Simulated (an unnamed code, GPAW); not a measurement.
# Polarisability and absorbance of two-dimensional TiO2 (model structure), part 2 of 2

A sheet has no bulk dielectric constant, so the results for TiO2 (model structure) are given per area. The cell was made here by substitution or stacking, whether or not such a phase is known. The cell is first relaxed with the unnamed code.

GPAW 26.7.0; DFT, revPBE, plane-wave PAW (GPAW data sets), scalar-relativistic, RPA, optical limit.

So far: Starting point; Relaxation.

### 3. Ground state

The self-consistent density comes first; it also tells whether there is a gap, which decides the occupations and the need for a Drude term.

This step: DFT, revPBE, plane-wave PAW (GPAW data sets), scalar-relativistic, ground state (GPAW 26.7.0).

The cell differs from the one that the last finished run ended in (c 28.343 → 18.803 Å).

gs.py reads:

```python
from ase import Atoms
from ase.dft.bandgap import bandgap
from gpaw import GPAW, PW, FermiDirac

atoms = Atoms(['Ti', 'O', 'O'],
              cell=[[3.00519053, 0.00000000, 0.00000000],
                    [-1.50259527, 2.60257134, 0.00000000],
                    [0.00000000, 0.00000000, 18.80316428]],
              scaled_positions=[[0.00000000, 0.00000000, 0.49999956],
                                [0.66666667, 0.33333333, 0.55153015],
                                [0.33333333, 0.66666667, 0.44846985]],
              pbc=[True, True, False])
atoms.calc = GPAW(mode=PW(450), xc='revPBE', kpts={'size': (9, 9, 1), 'gamma': True},
                  occupations=FermiDirac(0.05), maxiter=150, txt='gs.txt')
print('energy (eV)', atoms.get_potential_energy())
print('Fermi level (eV)', atoms.calc.get_fermi_level())
print('valence electrons', atoms.calc.get_number_of_electrons())
print('gap (eV)', bandgap(atoms.calc, output=None)[0])
print('direct gap (eV)', bandgap(atoms.calc, direct=True, output=None)[0])
atoms.calc.write('gs.gpw')
```

Run with:

```console
$ OMP_NUM_THREADS=1 python gs.py
```

Numbers of over 12 decimals in the logs are rounded to 6 here.

Log:

```text
__  _  _
 | _ |_)|_||  |
 |__||  | ||/\| - 26.7.0

Versions:
  Python: 3.12.14
  ASE:    3.29.0
  Numpy:  2.5.5
  Scipy:  1.18.1
  Libxc:  7.0.0

Input parameters:
  mode=PW(ecut=450.000000),
  kpts=MonkhorstPack(size=(9, 9, 1), gamma=True),
  maxiter=150,
  occupations=Occupations(name='fermi-dirac', width=0.05, fixmagmom=False),
  xc=XC(name='revPBE')

Diagonalizing LCAO Hamiltonian
Converting LCAO to pw mode

            O

       TiO

Atoms  # Å, Bohr magnetons
|   | symbol |         x |        y |         z |    initial magnetic moments |
| 0 |     Ti |  0.000000 | 0.000000 |  9.401574 | ( 0.0000,  0.0000,  0.0000) |
| 1 |      O |  1.502595 | 0.867524 | 10.370512 | ( 0.0000,  0.0000,  0.0000) |
| 2 |      O | -0.000000 | 1.735048 |  8.432652 | ( 0.0000,  0.0000,  0.0000) |

Unit cell  # Å
| periodic |         x |        y |         z |   lengths |     angles |
|      yes |  3.005191 | 0.000000 |  0.000000 |  3.005191 |  90.000000 |
|      yes | -1.502595 | 2.602571 |  0.000000 |  3.005191 |  90.000000 |
|       no |  0.000000 | 0.000000 | 18.803164 | 18.803164 | 120.000000 |

Number of symmetries: 2
Symmetry operations  # r_c * U_cc + t_c -> r_c
|   | kind |            matrix            |
| 0 |  E   |  1, 0, 0,  0, 1, 0,  0, 0, 1 |
| 1 |  σ   |  0,-1, 0, -1, 0, 0,  0, 0, 1 |

BZ-sampling:
  Number of BZ points: 81
  Number of IBZ points: 25

  Monkhorst-Pack size: [9, 9, 1]
  Monkhorst-Pack shift: [0, 0, 0]

K-points  # in reciprocal-cell coordinates
|     |                                coordinates |     weight |
|   0 | (  0.00000000,   0.00000000,   0.00000000) | 0.01234568 |
|   1 | (  0.11111111,  -0.11111111,   0.00000000) | 0.02469136 |
|   2 | (  0.11111111,   0.00000000,   0.00000000) | 0.04938272 |
|   3 | (  0.11111111,   0.11111111,   0.00000000) | 0.02469136 |
|   4 | (  0.22222222,  -0.22222222,   0.00000000) | 0.02469136 |
|   5 | (  0.22222222,  -0.11111111,   0.00000000) | 0.04938272 |
|   6 | (  0.22222222,   0.00000000,   0.00000000) | 0.04938272 |
|   7 | (  0.22222222,   0.11111111,   0.00000000) | 0.04938272 |
|   8 | (  0.22222222,   0.22222222,   0.00000000) | 0.02469136 |
|   9 | (  0.33333333,  -0.33333333,   0.00000000) | 0.02469136 |
| ... |                                            |            |
|  24 | (  0.44444444,   0.44444444,   0.00000000) | 0.02469136 |

Plane wave coefficients: 3201
Cutoff: 450.000000 eV

Spin-components: 1 (collinear spins)
Bands:           19
Projectors:      16
Spin-degeneracy: 2
Datatype:        complex128

Parallelization:
  kpt:    1
  domain: 1
  band:   1

Density:
  Valence electrons: 24.0
  Components: 1
  Grid points: [15 15 96]
  Charge: 0.0  # |e|

Potential:
  Grid points: [15 15 96]

species:
  Ti:
    name:    Titanium
    id:
    Z:       22.0
    valence: 12
    core:    10
    charge:  0.0  # [|e|]
    compensation charges:
      type: gauss
      rc: 0.38  # [Å]
      lmax: 2
    cutoffs:
      filter: 2.23  # [Å]
      core: 1.02  # [Å]
    projectors
    | kind |    occ | energy [eV] | rcut [Å] |
    |   3s |  2.000 |     -62.686 |    1.270 |
    |   4s |  2.000 |      -4.427 |    1.270 |
    |   3p |  6.000 |     -38.877 |    1.058 |
    |   4p |  0.000 |      -1.455 |    1.058 |
    |   3d |  2.000 |      -4.209 |    1.058 |
    |    d |        |      23.002 |    1.058 |

    Using partial waves for Ti as LCAO basis

  O:
    name:    Oxygen
    id:
    Z:       8.0
    valence: 6
    core:    2
    charge:  0.0  # [|e|]
    compensation charges:
      type: gauss
      rc: 0.21  # [Å]
      lmax: 2
    cutoffs:
      filter: 1.17  # [Å]
      core: 0.83  # [Å]
    projectors
    | kind |    occ | energy [eV] | rcut [Å] |
    |   2s |  2.000 |     -23.998 |    0.688 |
    |   2p |  4.000 |      -8.969 |    0.598 |
    |    s |        |       3.214 |    0.688 |
    |    p |        |      18.243 |    0.598 |
    |    d |        |       0.000 |    0.619 |

    Using partial waves for O as LCAO basis

Reference energy: -27312.375183  # eV

eigensolver:
  PPCG
  Converge bands: occupied
  niter=2

density mixing:
  MSR1-Mixer
  Pratt-step length: 0.05
  Maximum mixing coefficient: 0.75
  Old densities: 10
  SVD Regularization: 0.005
  Good broyden scale: 1.0
  Trust region scale: 1.0
  Backstep threshold: 4.0
  History deletion threshold: 6.0
  Fourier metric: weight=20.0, sigma=0.015

occupation numbers:
  Fermi-Dirac:
    width: 0.0500  # eV

poisson solver:
  ecut: 3600.000000  # eV

xc functional:
  name: revPBE with 2 nearest neighbor stencil

convergence criteria:
- Maximum [total energy] change in last 3 cyles: 0.0005 eV / valence electron
- Maximum integral of absolute [dens]ity change: 0.0001 electrons / valence electron
- Maximum integral of absolute [eigenst]ate change: 4e-08 eV^2 / valence electron
maximum number of iterations: 150

SCF iterations
|iter     |      energy | eigst |  dens |
|iter:   1||  -26.927546 | -0.19 |       |
|iter:   2||  -25.594691 | -1.81 | -0.80 |
|iter:   3||  -23.167767 | -0.72 | -0.87 |
|iter:   4||  -23.007283 | -1.81 | -1.35 |
|iter:   5||  -22.996467 | -2.28 | -1.55 |
|iter:   6||  -22.990904 | -3.04 | -1.99 |
|iter:   7||  -22.991210c| -4.07 | -2.70 |
|iter:   8||  -22.991241c| -4.82 | -3.32 |
|iter:   9||  -22.991251c| -5.16 | -3.72 |
|iter:  10||  -22.991245c| -5.58 | -3.80 |
|iter:  11||  -22.991245c| -6.31 | -4.55c|
|iter:  12||  -22.991245c| -6.81 | -5.00c|
|iter:  13||  -22.991245c| -7.27 | -5.67c|
|iter:  14||  -22.991245c| -7.58c| -5.99c|

Converged in 14 steps
Energy contributions relative to reference atoms: (reference = -27312.375183)

Energy contributions:
  Kinetic:          15.709720
  Coulomb:         -19.393012
  Zero:              0.123558
  External:          0.000000
  Xc:              -19.431511
  Entropy:          -0.000000
  Spinorbit:         0.000000
  ----------------------------
  Free energy:     -22.991245
  Extrapolated:    -22.991245

dipole moment: (-4.838452, -8.380451, -0.000002)  # |e|*Ang

Fermi level: -4.297
Eigenvalues  # (at kpt = [0.000, 0.000, 0.000])
| band index |      eig [eV] | occ [0-2] |
|          0 |       -61.821 |     2.000 |
|        ... |               |           |
|          4 |       -22.865 |     2.000 |
|          5 |       -21.183 |     2.000 |
|          6 |        -8.909 |     2.000 |
|          7 |        -8.877 |     2.000 |
|          8 |        -8.876 |     2.000 |
|          9 |        -5.969 |     2.000 |
|         10 |        -5.525 |     2.000 |
|         11 |        -5.523 |     2.000 |
|         12 |        -2.646 |     0.000 |
|         13 |        -2.645 |     0.000 |
|         14 |        -0.980 |     0.000 |
|         15 |         1.445 |     0.000 |
|         16 |         1.445 |     0.000 |
|         17 |         1.888 |     0.000 |
|         18 |         2.318 |     0.000 |

Gap: 2.745 eV
Transition (v -> c):
  (s=0, k=7, n=11, [0.22, 0.11, 0.00]) -> (s=0, k=0, n=12, [0.00, 0.00, 0.00])
Direct/indirect transitions are different
Direct gap: 2.877 eV
Transition at: (s=0, k=0, n=11, [0.00, 0.00, 0.00])
vacuum-level: 2.829  # V

--- standard output ---
energy (eV) -22.991245
Fermi level (eV) -4.297148
valence electrons 24.0
gap (eV) 2.745405
direct gap (eV) 2.876524
```

Read-outs, printed or worked out from the files:

| Quantity | Value |
| --- | --- |
| energy | -22.99 eV |
| Fermi energy | -4.297 eV |
| gap on the k-mesh | 2.745 eV |
| direct gap on the mesh | 2.877 eV |
| electrons | 24 |

There is a gap, 2.75 eV on this mesh (points off the mesh can give less), so no carriers' term is needed.

### 4. Bands for the response

The response needs many more empty bands than the density does.

This step: DFT, revPBE, plane-wave PAW (GPAW data sets), scalar-relativistic, bands at fixed density (GPAW 26.7.0).

nscf.py reads:

```python
from ase.dft.bandgap import bandgap
from gpaw import GPAW, FermiDirac

calc = GPAW('gs.gpw').fixed_density(kpts={'size': (24, 24, 1), 'gamma': True}, nbands=48, convergence={'bands': 42},
                                    occupations=FermiDirac(0.001), txt='nscf.txt')
print('gap (eV)', bandgap(calc, output=None)[0])
print('direct gap (eV)', bandgap(calc, direct=True, output=None)[0])
print('top band over the Fermi level (eV)', min(calc.get_eigenvalues(kpt=k)[41] for k in range(len(calc.get_ibz_k_points()))) - calc.get_fermi_level())
calc.write('full.gpw', mode='all')
```

Run with:

```console
$ OMP_NUM_THREADS=1 python nscf.py
```

Log:

```text
Diagonalizing LCAO Hamiltonian
Converting LCAO to pw mode
convergence criteria:
- Maximum integral of absolute [eigenst]ate change: 4e-08 eV^2 / valence electron
maximum number of iterations: 150

SCF iterations
|iter     |      energy | eigst |  dens |
|iter:   1||             | +3.32 |       |
|iter:   2||             | +1.91 |       |
|iter:   3||             | +0.94 |       |
|iter:   4||             | -0.15 |       |
|iter:   5||             | -1.19 |       |
|iter:   6||             | -2.06 |       |
|iter:   7||             | -2.86 |       |
|iter:   8||             | -3.56 |       |
|iter:   9||             | -4.23 |       |
|iter:  10||             | -4.88 |       |
|iter:  11||             | -5.50 |       |
|iter:  12||             | -6.11 |       |
|iter:  13||             | -6.66 |       |
|iter:  14||             | -7.21 |       |
|iter:  15||             | -7.70c|       |
SCF steps: 15
  __  _  _
 | _ |_)|_||  |
 |__||  | ||/\| - 26.7.0

Versions:
  Python: 3.12.14
  ASE:    3.29.0
  Numpy:  2.5.5
  Scipy:  1.18.1
  Libxc:  7.0.0

Input parameters:
  mode=PW(ecut=450.000000),
  convergence={'bands': 42},
  gpts=array([15, 15, 96]),
  kpts=MonkhorstPack(size=(24, 24, 1), gamma=True),
  maxiter=150,
  nbands=48,
  occupations=Occupations(name='fermi-dirac', width=0.001, fixmagmom=False),
  parallel={},
  xc=XC(name='revPBE')

--- standard output ---
gap (eV) 2.699010
direct gap (eV) 2.876524
top band over the Fermi level (eV) 19.759573
```

This step gave:

- gap on the k-mesh: 2.699 eV

### 5. Dielectric function, RPA

Transitions between filled and empty bands, summed over the zone, give the optical response, so mesh, band count and broadening shape it.

The induced potential is part of this response.

This step: DFT, revPBE, plane-wave PAW (GPAW data sets), scalar-relativistic, RPA, optical limit (GPAW 26.7.0).

df.py reads:

```python
from gpaw.response.df import DielectricFunction

df = DielectricFunction('full.gpw', frequencies={'type': 'nonlinear', 'domega0': 0.03, 'omega2': 8},
                        ecut=50,
                        eta=0.15,
                        nbands=42,
                        truncation='2D',
                        txt='df.txt')
for direction in ['x', 'z']:
    df.get_polarizability(xc='RPA', direction=direction, filename=f'df_{direction}.csv')
```

Run with:

```console
$ OMP_NUM_THREADS=1 python df.py
```

Log:

```text
Using integrator: PointIntegrator
NonLinearFrequencyDescriptor(from 0.000 to 85.358 eV, 526 points)
Nonperiodic BCs:  [False False  True]
Using integrator: PointIntegrator
NonLinearFrequencyDescriptor(from 0.000 to 85.358 eV, 526 points)
Nonperiodic BCs:  [False False  True]

Calculating chi0 body with:
    Ground state adapter containing:
    Number of spins: 1
    Number of kpoints: 576
    Number of irreducible kpoints: 157
    Number of completely occupied states: 12
    Number of partially occupied states: 12

    Linear response parametrization:
    q_c: [0.0, 0.0, 0.0]
    Number of frequency points: 526
    Planewave cutoff: 50.0
    Number of bands: 42
    Number of planewaves: 123
    Broadening (eta): 0.15

Integrating chi0 body.

Symmetries of q_c:
    Direct symmetries (Uq -> q): 2
    Indirect symmetries (TUq -> q): 2
In total 4 allowed symmetries.

157 groups of equivalent kpoints. 72.743056% reduction.

Integral kind: spectral function

Calculating chi0 optical extensions with:
    Ground state adapter containing:
    Number of spins: 1
    Number of kpoints: 576
    Number of irreducible kpoints: 157
    Number of completely occupied states: 12
    Number of partially occupied states: 12

    Linear response parametrization:
    Number of frequency points: 526
    Planewave cutoff: 50.0
    Number of bands: 42
    Number of planewaves: 123
    Broadening (eta): 0.15
Integrating chi0 head and wings.

Symmetries of q_c:
    Direct symmetries (Uq -> q): 2
    Indirect symmetries (TUq -> q): 2
In total 4 allowed symmetries.

157 groups of equivalent kpoints. 72.743056% reduction.

Integral kind: spectral function wings
```

This step gave:

* static polarisability along x: 1.971 Å
* strongest absorbance peak: 6.995 eV
* peak absorbance: 13.72 %

Some rows of df_x.csv (energy; Re and Im without local fields; Re and Im with them):

```text
0.000000, 2.013839, 0.000000, 1.970926, 0.000000
0.555532, 2.038931, 0.013890, 1.995114, 0.013382
1.143969, 2.127330, 0.032656, 2.080171, 0.031368
1.768324, 2.324656, 0.067487, 2.269102, 0.064357
2.431988, 2.801161, 0.186117, 2.719833, 0.174145
3.138794, 3.350908, 1.597832, 3.269814, 1.450427
3.893091, 2.390281, 1.952921, 2.441252, 1.888353
4.699832, 1.120624, 2.331217, 1.156046, 2.424776
5.564682, 1.243427, 2.111275, 1.114930, 2.193048
6.494155, 0.542086, 3.219115, 0.449543, 3.225313
7.495775, -1.268343, 2.217629, -1.265578, 2.148605
8.578281, -1.180759, 1.014771, -1.192175, 1.005034
9.751884, -1.056506, 0.640761, -1.051472, 0.645915
11.028587, -0.490158, 0.161228, -0.500888, 0.162320
12.422601, -0.172735, 0.223365, -0.193084, 0.223171
13.950874, -0.031677, 0.271438, -0.065716, 0.260820
15.633783, -0.033235, 0.397500, -0.066587, 0.358840
17.496047, -0.019469, 0.493025, -0.019571, 0.421292
19.567954, -0.129654, 0.450901, -0.095594, 0.374069
```

Values under the direct gap are tails of Lorentzian lines. The absorbance of the free sheet, E ∥ x by photon energy; read off at these points:

photon energy (eV), absorbance of the free sheet, E ∥ x (%) and a bar:
```
     0.00        0.0 
     0.50        0.0 
     1.00        0.0 
     1.50        0.0 
     2.00        0.1 
     2.50        0.3 #
     3.00        2.1 #####
     3.50        4.0 #########
     4.00        4.7 ##########
     4.38        8.4 ##################
     4.50        8.0 #################
     5.00        6.9 ###############
     5.50        7.5 ################
     6.00       10.9 ########################
     6.50       11.7 ##########################
     7.00       13.7 ##############################
     7.50        9.3 ####################
     7.79       10.3 #######################
     8.00        7.8 #################
     8.50        5.2 ###########
     9.00        4.0 #########
     9.50        5.0 ###########
    10.00        2.7 ######
    10.50        1.5 ###
    11.00        1.2 ###
    11.50        1.2 ###
    12.00        1.7 ####
    12.50        1.8 ####
    13.00        1.8 ####
    13.50        1.9 ####
    14.00        2.2 #####
    14.50        2.8 ######
    15.00        3.5 ########
    15.50        3.6 ########
    16.00        3.5 ########
    16.50        3.8 ########
    17.00        4.0 #########
    17.50        4.5 ##########
    18.00        4.6 ##########
    18.39        4.8 ###########
    18.50        4.8 ##########
    19.00        4.7 ##########
    19.50        4.4 ##########
```

The Im polarisability per area has structure finer than the step of the table below, so its rows give means over 0.5 eV, whole bins alone (the curve runs from 0 to 19.7 eV). Peaks (eV: height): E ∥ x 4.38: 3.30, 6.99: 3.60; E ∥ z 11.94: 0.327, 15.15: 0.206, 19.33: 0.157.

Values under the direct gap are tails of Lorentzian lines. Im polarisability per area against photon energy; means over each step:

```
photon energy (eV)  E ∥ x (Å)  E ∥ z (Å)
               0.5     0.0121     1.1e-4
               1.0     0.0266     2.2e-4
               1.5     0.0479     3.4e-4
               2.0     0.0886     4.7e-4
               2.5      0.228     6.5e-4
               3.0       1.09    0.00102
               3.5       1.91    0.00177
               4.0       2.16    0.00263
               4.5       2.91    0.00443
               5.0       2.28    0.00605
               5.5       2.23    0.00863
               6.0       2.97    0.00917
               6.5       3.24     0.0122
               7.0       3.40     0.0123
               7.5       2.29     0.0180
               8.0       1.71     0.0521
               8.5       1.00     0.0436
               9.0      0.742     0.0505
               9.5      0.785     0.0475
              10.0      0.450     0.0395
              10.5      0.237     0.0486
              11.0      0.174     0.0888
              11.5      0.169      0.219
              12.0      0.216      0.285
              12.5      0.222      0.187
              13.0      0.230      0.162
              13.5      0.248      0.156
              14.0      0.276      0.180
              14.5      0.325      0.182
              15.0      0.378      0.200
              15.5      0.372      0.164
              16.0      0.352      0.143
              16.5      0.375      0.133
              17.0      0.389      0.129
              17.5      0.414      0.134
              18.0      0.424      0.127
              18.5      0.421      0.129
              19.0      0.403      0.145
```

Table of Re polarisability per area by photon energy:

```
photon energy (eV)  E ∥ x (Å)  E ∥ z (Å)
               0.0       1.97      0.209
               0.5       1.99      0.209
               1.0       2.05      0.210
               1.5       2.17      0.211
               2.0       2.38      0.212
               2.5       2.80      0.214
               3.0       3.36      0.216
               3.5       2.82      0.219
               4.0       2.65      0.223
               4.5       1.30      0.226
               5.0       1.14      0.229
               5.5       1.12      0.235
               6.0       1.22      0.238
               6.5      0.444      0.245
               7.0     -0.656      0.250
               7.5      -1.26      0.274
               8.0      -1.85      0.268
               8.5      -1.20      0.262
               9.0      -1.01      0.272
               9.5     -0.828      0.259
              10.0     -0.954      0.288
              10.5     -0.711      0.321
              11.0     -0.513      0.377
              11.5     -0.356      0.411
              12.0     -0.250      0.198
              12.5     -0.190      0.193
              13.0     -0.126      0.199
              13.5    -0.0717      0.211
              14.0    -0.0506      0.202
              14.5    -0.0318      0.199
              15.0    -0.0435      0.175
              15.5    -0.0663      0.135
              16.0    -0.0582      0.152
              16.5    -0.0158      0.159
              17.0    -0.0492      0.169
              17.5    -0.0204      0.180
              18.0    -0.0871      0.168
              18.5     -0.109      0.193
              19.0     -0.116      0.206
              19.5     -0.104      0.189
```

### 6. Summary of results

```yaml
static_polarisability_along_x: 1.97 Å
strongest_absorbance_peak: 7.00 eV
peak_absorbance: 13.7 %
```

**Reading.** At this level (revPBE, RPA) the TiO2 sheet has a static in-plane polarisability of 1.97 Å and absorbs 0.2 % of green light at normal incidence. In the base run the highest peak of the absorbance is 13.7 % of normally incident light, at 7.00 eV (E ∥ x, up to 20 eV). On the mesh the gap is 2.70 eV and the least direct gap 2.88 eV, so on this mesh the band edges lie at different points. Excitons and phonon-assisted transitions are missing; revPBE gaps are as a rule too small, which pulls the onset down and the polarisability up. The sum runs over mesh points, so small or evenly spaced maxima can still be ripples of the mesh. The curves end at 20 eV, about where the summed bands run out. GPAW gives the polarisability directly, with the Coulomb interaction cut off across the sheet. In this version of GPAW the matrix elements of the optical limit are incomplete, which can lower ε − 1 by up to a tenth where first-row anions or d states rule, and shift it by more in d metals. Besides steps told in other documents, this task had 2 runs with a known fault of program or setting; those not told in a step above aren't shown.

[Machine, clock and banner lines and Python warnings are left out of the logs.]

[Logs are printed without paths, hosts, clocks, repeated set-up lines and the standing remarks that a program may print on its own settings, such as how far it seeks lower states.]

[Hosts, paths, dates, database ids (printed as entryN), source tags and the programs' standing remarks are cut or masked in the printed files.]
